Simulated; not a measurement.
Computed results, one entry a study.

```
! title: Optical response of a layer of NiTe (model structure)
! method: DFT, PBE, plane-wave PAW, default files, scalar-relativistic, independent-particle optical response without local fields (and 2 further levels or steps)
! program: unnamed code
! settings of one run: response mesh 18×18×1, line width 0.05 eV, carrier damping 0.05 eV, cutoff 420 eV, Fermi-Dirac occupations, smearing width 0.05 eV, geometry relaxed, collinear spin, starting moments 0 0 1 1 μB
! cost: 3 runs, 4.9 min in all on 4 threads of Intel Xeon Platinum 8259CL at 2.50GHz (Skylake/Cascade Lake), shared host (the runs of this entry)
! notes: In doubt: warnings of the run leave room for a lower electronic state (in some of the runs), so energies may not be the lowest and differences between runs may mislead. The run is spin-polarised, with a total moment of 0.51 μB a cell (absolute 0.58). Values taken over the cell’s volume include its vacuum. The program’s warnings: optics band completion and optics on partly filled bands. The Fermi-Dirac width of 0.05 eV acts as an electron temperature of 580 K in the carriers’ term. The carriers’ damping of 0.05 eV is typed, not computed; it shapes the response at the lowest energies. Spin-orbit coupling is left out although heavy atoms are present. [rest of the remark cut]
! gap on the path: 0 eV
! strongest absorbance peak: 7.37 eV
! peak absorbance: 18.0 %
CELL_PARAMETERS angstrom
3.63912 0.00000 0.00000
0.00000 3.63912 0.00000
0.00000 0.00000 18.55000
ATOMIC_POSITIONS crystal
Te 0.00000 0.00000 0.59572
Te 0.50000 0.50000 0.40428
Ni 0.50000 0.00000 0.50000
Ni 0.00000 0.50000 0.50000
```

[Logs are printed without paths, hosts, clocks, repeated set-up lines and the standing remarks that a program may print on its own settings, such as how far it seeks lower states.]

[Hosts, paths, dates, database ids (printed as entryN), source tags and the programs' standing remarks are cut or masked in the printed files.]
